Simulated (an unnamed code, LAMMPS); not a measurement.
# Which site? a vacancy of O in glassy 77SiO2-12Na2O-12MgO (mol %) (75 atoms)

At which site of glassy 77SiO2-12Na2O-12MgO (mol %) (75 atoms) does a vacancy of O cost least, and what about the site decides it?

Program: the unnamed code. Level of theory: Kohn-Sham DFT, PBE, PAW (set soft_2), plane waves. Results are calculated unless marked as measured.

## (1) Set-up

The cell holds 75 atoms: 20 Si, 6 Na, 3 Mg and 46 O. Its edges and angles: a = 10.029 Å, b = 10.029 Å, c = 10.029 Å, α = 90.0°, β = 90.0°, γ = 90.0°. 75 atoms (20 Si, 6 Na, 3 Mg, 46 O) placed at random at 2.35 g/cm³, melted at 4000 K for 10 ps at fixed volume with the Morse and Coulomb pair potential with partial charges (Pedone, Malavasi, Menziani, Cormack and Segre, J. Phys. Chem. B 110, 11780 (2006)). Quenched from 4000 K to 300 K at 200 K/ps and fixed volume, held 10 ps at zero pressure, then minimised at fixed cell.

Limits known from the start: The quench rate of 200 K/ps far exceeds what a furnace or splat quench reaches, so expect more defects and frozen-in strain than in a real sample. The starting topology of bonds comes from the classical model, and needn't be the one that DFT or experiment would give. Sampling is at Γ alone, for a cell whose shortest periodic width is 10 Å.

## (2) Single point at the start

The forces at the start show how far the geometry lies from a minimum of this functional.

input.yaml reads:

```yaml
crystal:
  lattice:
    - [10.02923, 0.0, 0.0]
    - [0.0, 10.02923, 0.0]
    - [0.0, 0.0, 10.02923]
  atoms:
    - { symbol: Si, position: [0.29953, 0.61009, 0.68158] }
    - { symbol: Si, position: [0.0097, 0.51213, 0.41607] }
    - { symbol: Si, position: [0.73242, 0.92126, 0.09579] }
    - { symbol: Si, position: [0.50072, 0.13081, 0.13069] }
    - { symbol: Si, position: [0.97018, 0.2118, 0.0561] }
    - { symbol: Si, position: [0.7871, 0.51086, 0.87157] }
    - { symbol: Si, position: [0.37391, 0.82856, 0.46957] }
    - { symbol: Si, position: [0.2826, 0.38904, 0.46947] }
    - { symbol: Si, position: [0.39065, 0.09338, 0.84471] }
    - { symbol: Si, position: [0.9605, 0.5012, 0.12338] }
    - { symbol: Si, position: [0.49809, 0.51335, 0.88093] }
    - { symbol: Si, position: [0.54257, 0.40672, 0.28904] }
    - { symbol: Si, position: [0.70933, 0.2244, 0.45499] }
    - { symbol: Si, position: [0.84047, 0.81592, 0.82458] }
    - { symbol: Si, position: [0.55592, 0.68276, 0.12866] }
    - { symbol: Si, position: [0.4289, 0.12518, 0.55165] }
    - { symbol: Si, position: [0.31413, 0.88845, 0.18507] }
    - { symbol: Si, position: [0.91226, 0.32407, 0.65388] }
    - { symbol: Si, position: [0.09614, 0.10844, 0.78573] }
    - { symbol: Si, position: [0.93182, 0.05203, 0.29685] }
    - { symbol: Na, position: [0.65774, 0.60378, 0.49209] }
    - { symbol: Na, position: [0.67982, 0.20068, 0.85818] }
    - { symbol: Na, position: [0.5427, 0.80322, 0.78887] }
    - { symbol: Na, position: [0.26715, 0.51923, 0.135] }
    - { symbol: Na, position: [0.17109, 0.41704, 0.87363] }
    - { symbol: Na, position: [0.728, 0.89258, 0.47933] }
    - { symbol: Mg, position: [0.18023, 0.83159, 0.87634] }
    - { symbol: Mg, position: [0.02017, 0.80883, 0.10256] }
    - { symbol: Mg, position: [0.02333, 0.85085, 0.56242] }
    - { symbol: O, position: [0.78049, 0.6612, 0.81216] }
    - { symbol: O, position: [0.00973, 0.14921, 0.19997] }
    - { symbol: O, position: [0.54522, 0.637, 0.97535] }
    - { symbol: O, position: [0.15623, 0.43924, 0.38501] }
    - { symbol: O, position: [0.87082, 0.94517, 0.17661] }
    - { symbol: O, position: [0.06191, 0.61929, 0.12317] }
    - { symbol: O, position: [0.02227, 0.12649, 0.93009] }
    - { symbol: O, position: [0.56865, 0.14886, 0.47354] }
    - { symbol: O, position: [0.66322, 0.3664, 0.38945] }
    - { symbol: O, position: [0.62672, 0.02949, 0.13982] }
    - { symbol: O, position: [0.52369, 0.78172, 0.44335] }
    - { symbol: O, position: [0.99612, 0.96914, 0.40695] }
    - { symbol: O, position: [0.24557, 0.15782, 0.82338] }
    - { symbol: O, position: [0.38358, 0.44028, 0.94952] }
    - { symbol: O, position: [0.95291, 0.41604, 0.53263] }
    - { symbol: O, position: [0.42676, 0.77532, 0.14672] }
    - { symbol: O, position: [0.28574, 0.8414, 0.33622] }
    - { symbol: O, position: [0.80857, 0.13655, 0.36671] }
    - { symbol: O, position: [0.26576, 0.47123, 0.60692] }
    - { symbol: O, position: [0.2073, 0.64853, 0.79823] }
    - { symbol: O, position: [0.32083, 0.23671, 0.50713] }
    - { symbol: O, position: [0.47023, 0.14331, 0.9733] }
    - { symbol: O, position: [0.92417, 0.48797, 0.27947] }
    - { symbol: O, position: [0.37612, 0.9366, 0.85339] }
    - { symbol: O, position: [0.97124, 0.80759, 0.90963] }
    - { symbol: O, position: [0.31051, 0.726, 0.57391] }
    - { symbol: O, position: [0.38192, 0.97768, 0.52949] }
    - { symbol: O, position: [0.7433, 0.90263, 0.93416] }
    - { symbol: O, position: [0.02872, 0.36505, 0.06211] }
    - { symbol: O, position: [0.19633, 0.88632, 0.08446] }
    - { symbol: O, position: [0.81602, 0.22246, 0.04047] }
    - { symbol: O, position: [0.5609, 0.54429, 0.21107] }
    - { symbol: O, position: [0.83848, 0.87214, 0.68024] }
    - { symbol: O, position: [0.51655, 0.27343, 0.202] }
    - { symbol: O, position: [0.83866, 0.52633, 0.02142] }
    - { symbol: O, position: [0.45043, 0.58098, 0.74129] }
    - { symbol: O, position: [0.6407, 0.44186, 0.85737] }
    - { symbol: O, position: [0.41366, 0.43356, 0.38491] }
    - { symbol: O, position: [0.46797, 0.13856, 0.70876] }
    - { symbol: O, position: [0.68238, 0.77641, 0.14706] }
    - { symbol: O, position: [0.3823, 0.0366, 0.19078] }
    - { symbol: O, position: [0.10763, 0.96611, 0.72405] }
    - { symbol: O, position: [0.88261, 0.41772, 0.78176] }
    - { symbol: O, position: [0.01168, 0.65772, 0.47011] }
    - { symbol: O, position: [0.77728, 0.25157, 0.5995] }
    - { symbol: O, position: [0.02147, 0.21684, 0.69295] }
kpoints:
  mp_grid: { grid: [1, 1, 1] }
hamiltonian:
  xc: pbe
scf:
  occupations: { method: fermi_dirac, width: 0.025 }
output:
  forces: true
```

Launch:

```sh
$ dft run input.yaml --threads 4 --pin off --max-ram 8192MiB --backend cpu --events-out ev --progress --plain --runs-dir out
```

Numbers of over 12 decimals in the logs are rounded to 6 here.

The log of the run:

```text
Engine: dft, aarch64-unknown-linux-gnu
Pseudopotentials: kind: paw
Pseudopotential: Si, paw, valence charge 4, recommended cutoff 420 eV (normal), Si.paw
Pseudopotential: Na, paw, valence charge 9, recommended cutoff 420 eV (normal), Na.paw
Pseudopotential: Mg, paw, valence charge 10, recommended cutoff 420 eV (normal), Mg.paw
Pseudopotential: O, paw, valence charge 6, recommended cutoff 420 eV (normal), O.paw
[... 5 lines on functional and potentials left out ...]
Crystal: 75 atoms, lattice volume = 1008.795 Å³
Basis set: ecut = 420 eV, 19597 PW (Γ), exchange–correlation on 144×144×144 points (8 copies of the dense FFT grid, shifted against one another)
Bands: 295, of which v1, the nominal top of the filled ones, is band 220 counted from 1 (219 counted from 0)
Symmetry: 1 space group operations
Space group: P1 (ITA 1), of the structure as read, at distance tolerance 1.0e-4 Å
k-points: 1
[... 9 lines on functional and potentials left out ...]
Initial density: superposition of atomic densities (neutral atoms: chi_scale 0, normalization atom), corrected by the library's trained network
Initial wavefunctions: pseudopotential atomic-orbital guess
Functional: x = pbe(κ = 0.804, μ = 0.219515), c = pbe(β = 0.066725)
SCF iter   1: F=—  HF=-53585.584311 eV  |F-HF|=—  |Δ(HF+E_count)|=         —  Δρ=1.94e-3  dr2=4.18e-2  ethr=1.77e-3  ⟨swp⟩=5.0  Hψ=1253  notcnv=0  defer=68
preconditioner: auto → Resta (q_TF=auto, 2.376 Å⁻¹)  ε∞=2.8  [insulator: Δε(μ)=2.965 eV  Ē_g=17.323 eV  σ=0.025 eV  W_gap=1.00  n_scr=250 (ndim 8)  ℏωp=23.5 eV  f_vac=0.160  D(μ)=0.00/eV (n_scr^D=0)  ε∞_Penn≈2.8]
SCF iter   2: F=—  HF=-53585.583589 eV  |F-HF|=—  |Δ(HF+E_count)|=   7.22e-4  Δρ=1.01e-3  dr2=9.67e-3  ethr=9.50e-6  ⟨swp⟩=2.0  Hψ=558  notcnv=0  defer=68
SCF iter   3: F=—  HF=-53585.586606 eV  |F-HF|=—  |Δ(HF+E_count)|=   3.02e-3  Δρ=4.61e-4  dr2=2.81e-3  ethr=2.20e-6  ⟨swp⟩=2.0  Hψ=377  notcnv=0  defer=28
automatic band count: iteration 3 solves 255 bands in place of 295: the levels show a gap, and the empty bands left out lie too high to hold charge; the band table lists the bands solved (type scf.n_extra_bands for more)
SCF iter   4: F=—  HF=-53585.586947 eV  |F-HF|=—  |Δ(HF+E_count)|=   3.41e-4  Δρ=1.36e-4  dr2=2.28e-4  ethr=6.38e-7  ⟨swp⟩=2.0  Hψ=374  notcnv=0  defer=28
SCF iter   5: F=—  HF=-53585.587024 eV  |F-HF|=—  |Δ(HF+E_count)|=   7.74e-5  Δρ=7.28e-5  dr2=5.06e-5  ethr=5.18e-8  ⟨swp⟩=2.0  Hψ=438  notcnv=0  defer=28
SCF iter   6: F=—  HF=-53585.588795 eV  |F-HF|=—  |Δ(HF+E_count)|=   1.77e-3  Δρ=2.31e-5  dr2=4.23e-6  ethr=1.15e-8  ⟨swp⟩=2.0  Hψ=419  notcnv=0  defer=28
SCF iter   7: F=—  HF=-53585.588797 eV  |F-HF|=—  |Δ(HF+E_count)|=   1.85e-6  Δρ=8.76e-6  dr2=7.56e-7  ethr=9.62e-10  ⟨swp⟩=2.0  Hψ=475  notcnv=0  defer=28
SCF iter   8: F=—  HF=-53585.588797 eV  |F-HF|=—  |Δ(HF+E_count)|=   6.67e-7  Δρ=3.80e-6  dr2=1.34e-7  ethr=1.72e-10  ⟨swp⟩=2.0  Hψ=371  notcnv=0  defer=28
SCF iter   9: F=-53585.588797 eV  HF=-53585.588797 eV  |F-HF|=5.73e-9  |Δ(HF+E_count)|=   5.92e-8  Δρ=1.64e-6  dr2=2.39e-8  ethr=2.27e-11  ⟨swp⟩=4.0  Hψ=895  notcnv=0
SCF 1 converged in 9 iterations: F = -53585.588797 eV  dr2 = 2.39e-8
  greatest PAW one-centre occupation: 1.000 electrons in one spin orbital (limit 2), on the Mg atom at site 27 (counted from 0), in its partial waves of l = 0
SCF converged after 9 iterations
Free energy (F): -53585.588797 eV
Harris-Foulkes:  -53585.588797 eV  (|F-HF|=5.73e-9)
Internal energy: -53585.588797 eV  (E = F + TS)
E sigma→0 (E₀):  -53585.588797 eV
Fermi energy:    5.630966 eV
--- Per-component energies (eV) ---
  E_band       = -3825.179277
  E_kinetic    = 10093.410230
  E_local      = -36727.773351  (includes V_loc(G=0)·N_el)
  E_nonlocal   = 3677.039432
  E_hartree    = 13474.429955
  E_xc         = -4867.518877
  E_vxc        = -5743.435300  (∫ρ·V_xc dr)
  E_paw        = -20033.417726  (= ΣΔE_a)
  E_vpaw       = -2073.400435  (= ΣTr[D̂ρ^β])
  E_aug_tail   = 0.118100  (compensation charges beyond the density's cutoff)
  E_ewald      = -19201.876561
  E_smearing   = -0.000000  (= −TS)
  E_closure    = 0.000000  (closes the sum)
  Σ components = -53585.588797   (vs F -53585.588797, Δ=0.00e0)
--- Forces (eV/Å), atoms counted from 1 ---
  atom   1  Si     1.23291912    -0.58597958    -0.21238761
  atom   2  Si     0.64499524    -0.21165908    -0.13826057
  atom   3  Si    -0.49529643    -0.01354080    -1.08776492
  atom   4  Si    -0.55275906    -1.81412655    -0.21235079
  atom   5  Si    -2.03110898     0.37949522    -0.35164595
  atom   6  Si    -0.16890074     0.72088926     0.17348989
  atom   7  Si     2.41788042    -0.27092151    -0.82871070
  atom   8  Si     0.56607437     0.41604252     0.47786912
  atom   9  Si    -1.27812840    -1.96445786    -0.55390934
  atom  10  Si     0.00444585    -0.92104201    -0.27757647
  atom  11  Si    -0.37922252     0.82447835     0.41722130
  atom  12  Si    -0.96328750    -1.28626030     0.47754552
  atom  13  Si    -0.04836876     0.14059894    -0.04721401
  atom  14  Si    -0.19225023    -0.63036359     1.95050074
[...]
atom  74  O     -0.77668911    -0.39684697     0.78978066
  atom  75  O      0.41615921     0.25334210    -0.69265304
  max |Σ_I F_I| component: 5.28e-5 eV/Å
```

It took 7.3 s on 4 threads of Arm Neoverse V1, shared host; peak memory 1.2 GiB; 28 s of CPU time.

In the SCF lines HF is the Harris–Foulkes energy and dr2 the Hartree energy of the density residual, in eV; the loop may stop once dr2 is under the threshold and the program's other checks hold. Hψ counts applications of the Hamiltonian.

The r.m.s. force at the start is 0.89 eV/Å.

## (3) Relaxation

The atoms are relaxed in the fixed cell, aiming at the force tolerance of the input.

input.yaml reads:

```yaml
crystal:
  lattice:
    - [10.02923, 0.0, 0.0]
    - [0.0, 10.02923, 0.0]
    - [0.0, 0.0, 10.02923]
  atoms:
    [... the 75 atom lines of step 2 ...]
kpoints:
  mp_grid: { grid: [1, 1, 1] }
hamiltonian:
  xc: pbe
scf:
  occupations: { method: fermi_dirac, width: 0.025 }
output:
  forces: true
relax:
  f_tol: 0.05
  max_steps: 120
```

The log of the run:

```text
[...]
Crystal: 75 atoms, lattice volume = 1008.795 Å³
Basis set: ecut = 420 eV, 19597 PW (Γ), exchange–correlation on 144×144×144 points (8 copies of the dense FFT grid, shifted against one another)
Bands: 295, of which v1, the nominal top of the filled ones, is band 220 counted from 1 (219 counted from 0)
Symmetry: 1 space group operations
[...]
k-points: 1
[...]
SCF iter   1: F=—  HF=-53585.584311 eV  |F-HF|=—  |Δ(HF+E_count)|=         —  Δρ=1.94e-3  dr2=4.18e-2  ethr=1.77e-3  ⟨swp⟩=5.0  Hψ=1253  notcnv=0  defer=68
[...]
SCF iter   5: F=-53585.588779 eV  HF=-53585.588781 eV  |F-HF|=1.31e-6  |Δ(HF+E_count)|=   4.90e-5  Δρ=7.29e-5  dr2=5.08e-5  ethr=5.20e-8  ⟨swp⟩=2.0  Hψ=438  notcnv=0  defer=68
SCF iter   6: F=-53585.588796 eV  HF=-53585.588795 eV  |F-HF|=7.83e-7  |Δ(HF+E_count)|=   1.42e-5  Δρ=2.28e-5  dr2=4.21e-6  ethr=1.16e-8  ⟨swp⟩=3.0  Hψ=925  notcnv=0
SCF 1 converged in 6 iterations: F = -53585.588796 eV  dr2 = 4.21e-6
[...]
relax step   1: F+E_penalty+E_count = -53585.58879563 eV  Δ(F+E_penalty+E_count) = +0.000e0 eV  max|allowed force component| = 2.647e0 eV/Å  Δτ_max = 0.0000 Å  (6 SCF iters, dr2 threshold 6.25e-5 eV, accepted)
[...]
relax step   2: F+E_penalty+E_count = -53587.41307156 eV  Δ(F+E_penalty+E_count) = -1.824e0 eV  max|allowed force component| = 1.946e0 eV/Å  Δτ_max = 0.1948 Å  (6 SCF iters, dr2 threshold 1.00e-4 eV, accepted)
[...]
relax step   3: F+E_penalty+E_count = -53588.80345713 eV  Δ(F+E_penalty+E_count) = -1.390e0 eV  max|allowed force component| = 4.641e-1 eV/Å  Δτ_max = 0.1942 Å  (6 SCF iters, dr2 threshold 1.00e-4 eV, accepted)
relax step   4: F+E_penalty+E_count = -53588.98843815 eV  Δ(F+E_penalty+E_count) = -1.850e-1 eV  max|allowed force component| = 2.673e-1 eV/Å  Δτ_max = 0.2000 Å  (7 SCF iters, dr2 threshold 1.35e-5 eV, accepted)
relax step   5: F+E_penalty+E_count = -53589.06204116 eV  Δ(F+E_penalty+E_count) = -7.360e-2 eV  max|allowed force component| = 2.615e-1 eV/Å  Δτ_max = 0.1997 Å  (7 SCF iters, dr2 threshold 4.47e-6 eV, accepted)
relax step   6: F+E_penalty+E_count = -53589.06617738 eV  Δ(F+E_penalty+E_count) = -4.136e-3 eV  max|allowed force component| = 1.953e-1 eV/Å  Δτ_max = 0.2000 Å  (7 SCF iters, dr2 threshold 2.27e-5 eV, accepted)
relax step   7: F+E_penalty+E_count = -53589.12167051 eV  Δ(F+E_penalty+E_count) = -5.549e-2 eV  max|allowed force component| = 1.301e-1 eV/Å  Δτ_max = 0.1487 Å  (6 SCF iters, dr2 threshold 2.13e-5 eV, accepted)
relax step   8: F+E_penalty+E_count = -53589.12200539 eV  Δ(F+E_penalty+E_count) = -3.349e-4 eV  max|allowed force component| = 2.451e-1 eV/Å  Δτ_max = 0.2000 Å  (7 SCF iters, dr2 threshold 7.51e-6 eV, accepted)
relax step   9: F+E_penalty+E_count = -53589.14332269 eV  Δ(F+E_penalty+E_count) = -2.132e-2 eV  max|allowed force component| = 5.368e-2 eV/Å  Δτ_max = 0.1237 Å  (6 SCF iters, dr2 threshold 2.67e-5 eV, accepted)
relax step  10: F+E_penalty+E_count = -53589.14497268 eV  Δ(F+E_penalty+E_count) = -1.650e-3 eV  max|allowed force component| = 1.199e-1 eV/Å  Δτ_max = 0.2000 Å  (9 SCF iters, accepted)
[...]
relax step  11: F+E_penalty+E_count = -53589.15225865 eV  Δ(F+E_penalty+E_count) = -7.286e-3 eV  max|allowed force component| = 4.918e-2 eV/Å  Δτ_max = 0.0918 Å  (8 SCF iters, accepted)
SCF converged after 8 iterations
Free energy (F): -53589.152259 eV
[...]
Internal energy: -53589.152259 eV  (E = F + TS)
E sigma→0 (E₀):  -53589.152259 eV
Fermi energy:    5.396253 eV
[...]
Σ components = -53589.152259   (vs F -53589.152259, Δ=0.00e0)
--- Forces (eV/Å), atoms counted from 1 ---
  atom   1  Si     0.01338140    -0.00989547    -0.04826322
  atom   2  Si     0.03622752    -0.00459844     0.01083516
  atom   3  Si    -0.01509252    -0.01942793     0.01490708
  atom   4  Si    -0.00451746    -0.00607557     0.00160829
[...]
atom  75  O     -0.00800596    -0.00297451    -0.00096983
  max |Σ_I F_I| component: 2.89e-5 eV/Å
--- Relaxed structure (11 steps of the walk, 11 accepted, 0 SCFs on fresh bases) ---
  F+E_penalty+E_count = -53589.15225865 eV   max|allowed force component| = 4.918e-2 eV/Å
  atoms:
    - { symbol: Si, position: [0.306303, 0.620658, 0.685829] }
    - { symbol: Si, position: [0.00986366, 0.516864, 0.415077] }
    - { symbol: Si, position: [0.730187, 0.914851, 0.087372] }
    - { symbol: Si, position: [0.493879, 0.122610, 0.122799] }
[...]
- { symbol: O, position: [0.025158, 0.216418, 0.676517] }
```

Run time: 67 s. Hardware: 4 threads; peak memory 1.2 GiB; 4.2 min of CPU time.

The relaxation converged after 11 steps, 3.56 eV below its start, with a largest force component of 0.049 eV/Å.

## (4) Single point at the relaxed geometry

One more single point at the end of the walk gives the fuller output and checks the residual forces.

input.yaml reads:

```yaml
crystal:
  lattice:
    - [10.02923, 0.0, 0.0]
    - [0.0, 10.02923, 0.0]
    - [0.0, 0.0, 10.02923]
  atoms:
    - { symbol: Si, position: [0.3063, 0.62066, 0.68583] }
    - { symbol: Si, position: [0.00986, 0.51686, 0.41508] }
    - { symbol: Si, position: [0.73019, 0.91485, 0.08737] }
    - { symbol: Si, position: [0.49388, 0.12261, 0.1228] }
    - { symbol: Si, position: [0.96156, 0.20913, 0.05169] }
    - { symbol: Si, position: [0.78877, 0.50661, 0.87428] }
    [... 63 atom lines left out ...]
    - { symbol: O, position: [0.3795, 0.02871, 0.18719] }
    - { symbol: O, position: [0.10832, 0.96206, 0.72059] }
    - { symbol: O, position: [0.88654, 0.40379, 0.79122] }
    - { symbol: O, position: [0.01507, 0.66828, 0.46074] }
    - { symbol: O, position: [0.77044, 0.24653, 0.60274] }
    - { symbol: O, position: [0.02516, 0.21642, 0.67652] }
kpoints:
  mp_grid: { grid: [1, 1, 1] }
hamiltonian:
  xc: pbe
scf:
  occupations: { method: fermi_dirac, width: 0.025 }
output:
  forces: true
  stress: true
  populations: true
  dos:
    method: { smearing: { sigma: 0.1 } }
    de: 0.1
    projected: { site_lists: { Mg: [Mg], Na: [Na], O: [O], Si: [Si] } }
  eigenvalues: true
  write_density: true
  write_potential: true
  volumetric_format: npy
  elf: true
```

The log of the run:

```text
[...]
Crystal: 75 atoms, lattice volume = 1008.795 Å³
Basis set: ecut = 420 eV, 19597 PW (Γ), exchange–correlation on 144×144×144 points (8 copies of the dense FFT grid, shifted against one another)
Bands: 295, of which v1, the nominal top of the filled ones, is band 220 counted from 1 (219 counted from 0)
Symmetry: 1 space group operations
[...]
k-points: 1
[...]
SCF iter   1: F=—  HF=-53589.135055 eV  |F-HF|=—  |Δ(HF+E_count)|=         —  Δρ=1.77e-3  dr2=3.28e-2  ethr=1.77e-3  ⟨swp⟩=6.0  Hψ=1271  notcnv=0  defer=27
[...]
SCF iter   9: F=-53589.152251 eV  HF=-53589.152251 eV  |F-HF|=8.85e-9  |Δ(HF+E_count)|=   5.46e-8  Δρ=1.86e-6  dr2=3.01e-8  ethr=2.27e-11  ⟨swp⟩=20.0  Hψ=2430  notcnv=0
SCF 1 converged in 9 iterations: F = -53589.152251 eV  dr2 = 3.01e-8
[...]
SCF converged after 9 iterations
Free energy (F): -53589.152251 eV
[...]
Internal energy: -53589.152251 eV  (E = F + TS)
E sigma→0 (E₀):  -53589.152251 eV
Fermi energy:    5.396317 eV
[...]
--- Forces (eV/Å), atoms counted from 1 ---
  atom   1  Si     0.01545725    -0.01027469    -0.05014141
  atom   2  Si     0.03782493    -0.00379716     0.01060879
  atom   3  Si    -0.01600082    -0.01928502     0.01615652
  atom   4  Si    -0.00427572    -0.00492254    -0.00024076
  atom   5  Si    -0.00927970    -0.02345434    -0.00232714
  atom   6  Si     0.01361187    -0.01331724     0.00059677
  atom   7  Si     0.01944004    -0.00900741    -0.01427599
  atom   8  Si     0.01070879     0.01810972     0.01384788
  atom   9  Si    -0.01376037    -0.00970037    -0.00145988
  atom  10  Si    -0.02631861     0.00142712     0.02189153
  atom  11  Si     0.01976799     0.02295398    -0.02839346
  atom  12  Si    -0.01227102     0.02421535     0.04993473
  atom  13  Si    -0.01049609    -0.02066660    -0.00260374
  atom  14  Si     0.00379245     0.01464665    -0.00205270
[...]
atom  74  O     -0.00270956    -0.00099864     0.00148795
  atom  75  O     -0.00819363    -0.00288190    -0.00125137
  max |Σ_I F_I| component: 1.02e-4 eV/Å
--- Stress (GPa, compression-positive) ---
        2.199789       1.724395      -1.198699
        1.724398      -0.653007      -1.502037
       -1.198699      -1.502039      -1.152795
  P = ⅓ Tr σ = 0.1313 GPa (1.313 kbar)
--- Band table (eV) ---
[...]
--- Löwdin populations: 75 sites ---
  site symbol       q [e]
     0     Si      2.3466
     1     Si      2.3045
     2     Si      2.2757
[...]
74      O      6.7883
  spilling = 0.011230 (of n_electrons = 440.000000)
```

The job ended after 12 s (4 threads; peak memory 1.2 GiB; 47 s of CPU time).

Numbers from this run:

```
free energy                                      : -53589.1523 eV
free energy per atom                             : -714.5220 eV/atom
SCF cycles                                       : 9
pressure                                         : 0.1313 GPa
r.m.s. force component                           : 0.0127 eV/Å
longest force                                    : 0.05684 eV/Å
Fermi energy                                     : 5.396 eV
gap (highest filled to lowest empty level) : 3.475 eV
spilling of the projection                       : 0.01123
```

[end of part 1 of 3]

[Logs are printed without paths, hosts, clocks, repeated set-up lines and the standing remarks that a program may print on its own settings, such as how far it seeks lower states.]

[Hosts, paths, dates, database ids (printed as entryN), source tags and the programs' standing remarks are cut or masked in the printed files.]
